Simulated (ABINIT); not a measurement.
# A GW chain in ABINIT: AlN (P6_3mc), part 3 of 3

Wanted: ground state, empty states, screening and self-energy for AlN (P6_3mc).

ABINIT 10.8.3; LDA and many-body steps on it, plane waves. Known limits of the many-body steps: not at the basis limit; coarse k mesh.

So far. Step 4 (Empty states on the mesh, 3×3×2 mesh, 43 bands): On this mesh the gap is 4.255 eV. Step 5 (Screening, 3×3×2 mesh, 39 bands, screening to 108.8 eV): Local fields lower ε∞ by 8 %. On a Γ-centred mesh this coarse the value itself is usually too large, while a short band sum pulls it down.

The database entry behind the starting cell differs from later determinations by our own check (inner coordinate u about 0.002 short), so it need not match the best structure at ambient conditions.

## 6. Self-energy, 3×3×2 mesh, 39 bands, screening to 108.8 eV

The self-energy is evaluated for the states that the input lists, and the levels follow from it, in one-shot runs by the linearised quasiparticle equation.

This step: G0W0 on LDA, plane waves, norm-conserving pseudopotentials.

File run.abi:

```
acell 3*1.0 Angstrom
rprim 
  3.113000000011 -0.000000000003 0.000000000000
  -1.556500000003 2.695937081992 0.000000000000
  0.000000000000 0.000000000000 4.981000000000
ntypat 2
znucl 13 7
natom 4
typat 1 1 2 2
xred 
  0.333333333333 0.666666666667 0.000000000000
  0.666666666667 0.333333333333 0.500000000000
  0.333333333333 0.666666666667 0.380000000000
  0.666666666667 0.333333333333 0.880000000000
pp_dirpath "pseudos"
pseudos "Al.upf, N.upf"
ecut 36
ngkpt 3 3 2
nshiftk 1
shiftk 0 0 0
kptopt 1
chksymbreak 0
istwfk *1
occopt 1
irdwfk 1
optdriver 4
nband 39
gwcalctyp 0
ecutsigx 36
symsigma 1
nkptgw 1
kptgw 
  0.0000000000 0.0000000000 0.0000000000
bdgw 
  6 10
ecuteps 4
irdscr 1
ppmodel 1
indata_prefix "in"
outdata_prefix "out"
tmpdata_prefix "tmp"
```

Run with:

```
> OMP_NUM_THREADS=1 mpirun -n 4 abinit run.abi > log
```

Numbers of over 12 decimals in the logs are rounded to 6 here.

Log:

```text
.Version 10.8.3 of ABINIT. v10.8.2 released Aug 2026.

 Symmetries : space group P6_3 m c (#186); Bravais hP (primitive hexag.)
[... echo of the input left out ...]
== DATASET  1 ==================================================================
-   mpi_nproc: 4, omp_nthreads: 1 (-1 if OMP is not activated)

--- !DatasetInfo
iteration_state: {dtset: 1, }
dimensions: {natom: 4, nkpt: 6, mband: 39, nsppol: 1, nspinor: 1, nspden: 1, mpw: 2934, }
cutoff_energies: {ecut:  36.0, pawecutdg:  -1.0, }
electrons: {nelect:   1.60000000E+01, charge:   0.00000000E+00, occopt:   1.00000000E+00, tsmear:   1.00000000E-02, }

 SIGMA: Calculation of the GW corrections

 Based on a program developped by R.W. Godby, V. Olevano, G. Onida, and L. Reining.
 Incorporated in ABINIT by V. Olevano, G.-M. Rignanese, and M. Torrent.
.Using double precision arithmetic ; gwpc =  8

[... cell and pseudopotentials left out ...]
--------------------------------------------------------------------------------

 ==== K-mesh for the wavefunctions ====
 Number of points in the irreducible wedge :     6
[... list of points left out ...]
 Together with 12 symmetry operations and time-reversal symmetry
 yields    18 points in the full Brillouin Zone.

 ==== Q-mesh for screening function ====
 Number of points in the irreducible wedge :     6
[... list of points left out ...]
 Together with 12 symmetry operations and time-reversal symmetry
 yields    18 points in the full Brillouin Zone.

 vcoul_init : cutoff-mode = AUXILIARY_FUNCTION
 q-points for optical limit:   1
     1)      0.000010    0.000020    0.000030
 setmesh: FFT mesh size selected  =    27x   27x   54
          total number of points  =        39366

 Number of electrons calculated from density =   16.0000; Expected =   16.0000
 average of density, n =  0.056718
 r_s =    1.6146
 omega_plasma =   22.9728 [eV]

 === KS Band Gaps ===
  >>>> For spin  1
   Minimum direct gap =   4.2550 [eV], located at k-point      :   0.0000  0.0000  0.0000
   Fundamental gap    =   4.2550 [eV], Top of valence bands at :   0.0000  0.0000  0.0000
                                       Bottom of conduction at :   0.0000  0.0000  0.0000
 SIGMA fundamental parameters:
 PLASMON POLE MODEL  1
 number of plane-waves for SigmaX                 2863
 number of plane-waves for SigmaC and W            111
 number of plane-waves for wavefunctions          2863
 number of bands                                    39
 number of independent spin polarizations            1
 number of spinorial components                      1
 number of k-points in IBZ                           6
 number of q-points in IBZ                           6
 number of symmetry operations                      12
 number of k-points in BZ                           18
 number of q-points in BZ                           18
 number of frequencies for dSigma/dE                 9
 frequency step for dSigma/dE [eV]                0.25
 number of omega for Sigma on real axis              0
 max omega for Sigma on real axis  [eV]           0.00
 zcut for avoiding poles [eV]                     0.10

 EPSILON^-1 parameters (SCR file):
 dimension of the eps^-1 matrix on file            111
 dimension of the eps^-1 matrix used               111
 number of plane-waves for wavefunctions          2863
 number of bands                                    39
 number of q-points in IBZ                           6
 number of frequencies                               2
 number of real frequencies                          1
 number of imag frequencies                          1

 matrix elements of self-energy operator (all in [eV])

 Perturbative Calculation

--- !SelfEnergy_ee
iteration_state: {dtset: 1, }
kpoint     : [   0.000,    0.000,    0.000, ]
spin       : 1
KS_gap     :    4.255
QP_gap     :    5.570
Delta_QP_KS:    1.315
data: !SigmaeeData |
     Band     E0 <VxcDFT>   SigX SigC(E0)      Z dSigC/dE  Sig(E)    E-E0       E
        6   5.481 -16.826 -20.889   3.831   0.793  -0.260 -17.010  -0.184   5.297
        7   5.481 -16.826 -20.889   3.831   0.793  -0.260 -17.010  -0.184   5.297
        8   5.659 -16.916 -20.711   3.661   0.795  -0.258 -17.022  -0.107   5.553
        9   9.914 -12.734  -7.790  -3.471   0.820  -0.219 -11.526   1.208  11.122
       10  12.222 -11.070  -5.601  -3.866   0.829  -0.206  -9.741   1.328  13.550

== END DATASET(S) ==============================================================
================================================================================

 -outvars: echo values of variables after computation  --------
           etotal      0.0000000000E+00
            nband          39
             nkpt           6
          spgroup         186
 [... the other variables as echoed above ...]

 Calculation completed.
```

Run time: 3.6 s. Hardware: 4 MPI ranks of Arm Neoverse N1, shared host; peak memory 0.34 GiB; 14 s of CPU time.

Numbers from this step:

* G0W0 gap on the points computed: 5.569 eV
* starting gap on the mesh: 4.255 eV
* k of the valence top: 0, 0, 0
* k of the conduction bottom: 0, 0, 0
* Z at the valence top: 0.795
* Z at the conduction bottom: 0.82
* least direct G0W0 gap on the computed points: 5.569 eV

The gap on the mesh goes from 4.26 eV to 5.57 eV, a correction of +1.31 eV.

Limits: finite bands, cutoff and mesh; coarse k mesh. v1 is the top filled band, c1 the lowest empty one. The levels before and after the correction (eV, zero at the valence-band top of each column):

```tsv
	conduction bottom	valence top
Kohn-Sham	4.26	0.00
G0W0	5.57	0.00
```

```tsv
	level	energy (eV)
Kohn-Sham	Γ v3-v2	-0.178
Kohn-Sham	Γ v1	0.000
Kohn-Sham	Γ c1	4.255
Kohn-Sham	Γ c2	6.563
G0W0	Γ v3-v2	-0.256
G0W0	Γ v1	0.000
G0W0	Γ c1	5.569
G0W0	Γ c2	7.997
```

## 7. Where the time went

Times are wall times on 4 MPI ranks of Arm Neoverse N1, shared host, good to a factor of about two.

```tsv
step	time	share	memory (GiB)
ground state	14 s	26 %	0.29
bands along the symmetry lines	20 s	38 %	0.29
empty states on the mesh	9.8 s	18 %	0.25
screening	5.7 s	11 %	0.34
self-energy	3.6 s	7 %	0.34
```

## 8. Outcome

```yaml
lda_gap: 4.26 eV, direct
g0w0_gap_on_the_mesh: 5.57 eV
gw_settings: 3×3×2 mesh, 39 bands, screening to 108.8 eV, Godby-Needs plasmon pole
known_limits: not at the basis limit; coarse k mesh
```

What this shows: G0W0 moves the gap on the mesh from 4.26 eV to 5.57 eV (+1.31 eV), with Z of 0.80 and 0.82 at the edges. Local fields lower the RPA ε∞ on this mesh from 5.45 to 5.00; a Γ-centred mesh this coarse tends to raise both, most where the direct gap is narrow, while a short band sum lowers them. Only 1 of the mesh's irreducible points was corrected, so a valley elsewhere could overtake. Bands and cutoff are finite, so the gap is not at the basis limit. The miss can reach some tenths of an eV and take either sign; the mesh is an error of its own. In the G0W0 run levels were corrected at 1 k point alone, so a gap called «on the mesh» is the least over those, and an edge elsewhere would be missed. The 3×3×2 mesh is coarse for this cell, which bears on the long-range parts of exchange and screening.

[Paths, hosts, dates, memory and timing lines, banners, echoed tables and standing remarks are left out of the program output.]

[Logs are printed without paths, hosts, clocks, repeated set-up lines and the standing remarks that a program may print on its own settings, such as how far it seeks lower states.]

[Runs of the session that timed out or met a known fault of the program may be left out.]

[Hosts, paths, dates, database ids (printed as entryN), source tags and the programs' standing remarks are cut or masked in the printed files.]

[G0W0 gaps are taken among the corrected bands and points alone; a level outside them can change the order at an edge.]

[Where the unnamed code stands beside ABINIT at settings called matched, ABINIT's density can come from a denser mesh and the files from another edition; pairs whose starting gaps differed by over 0.03 eV were left out, so agreement reads better than it is.]
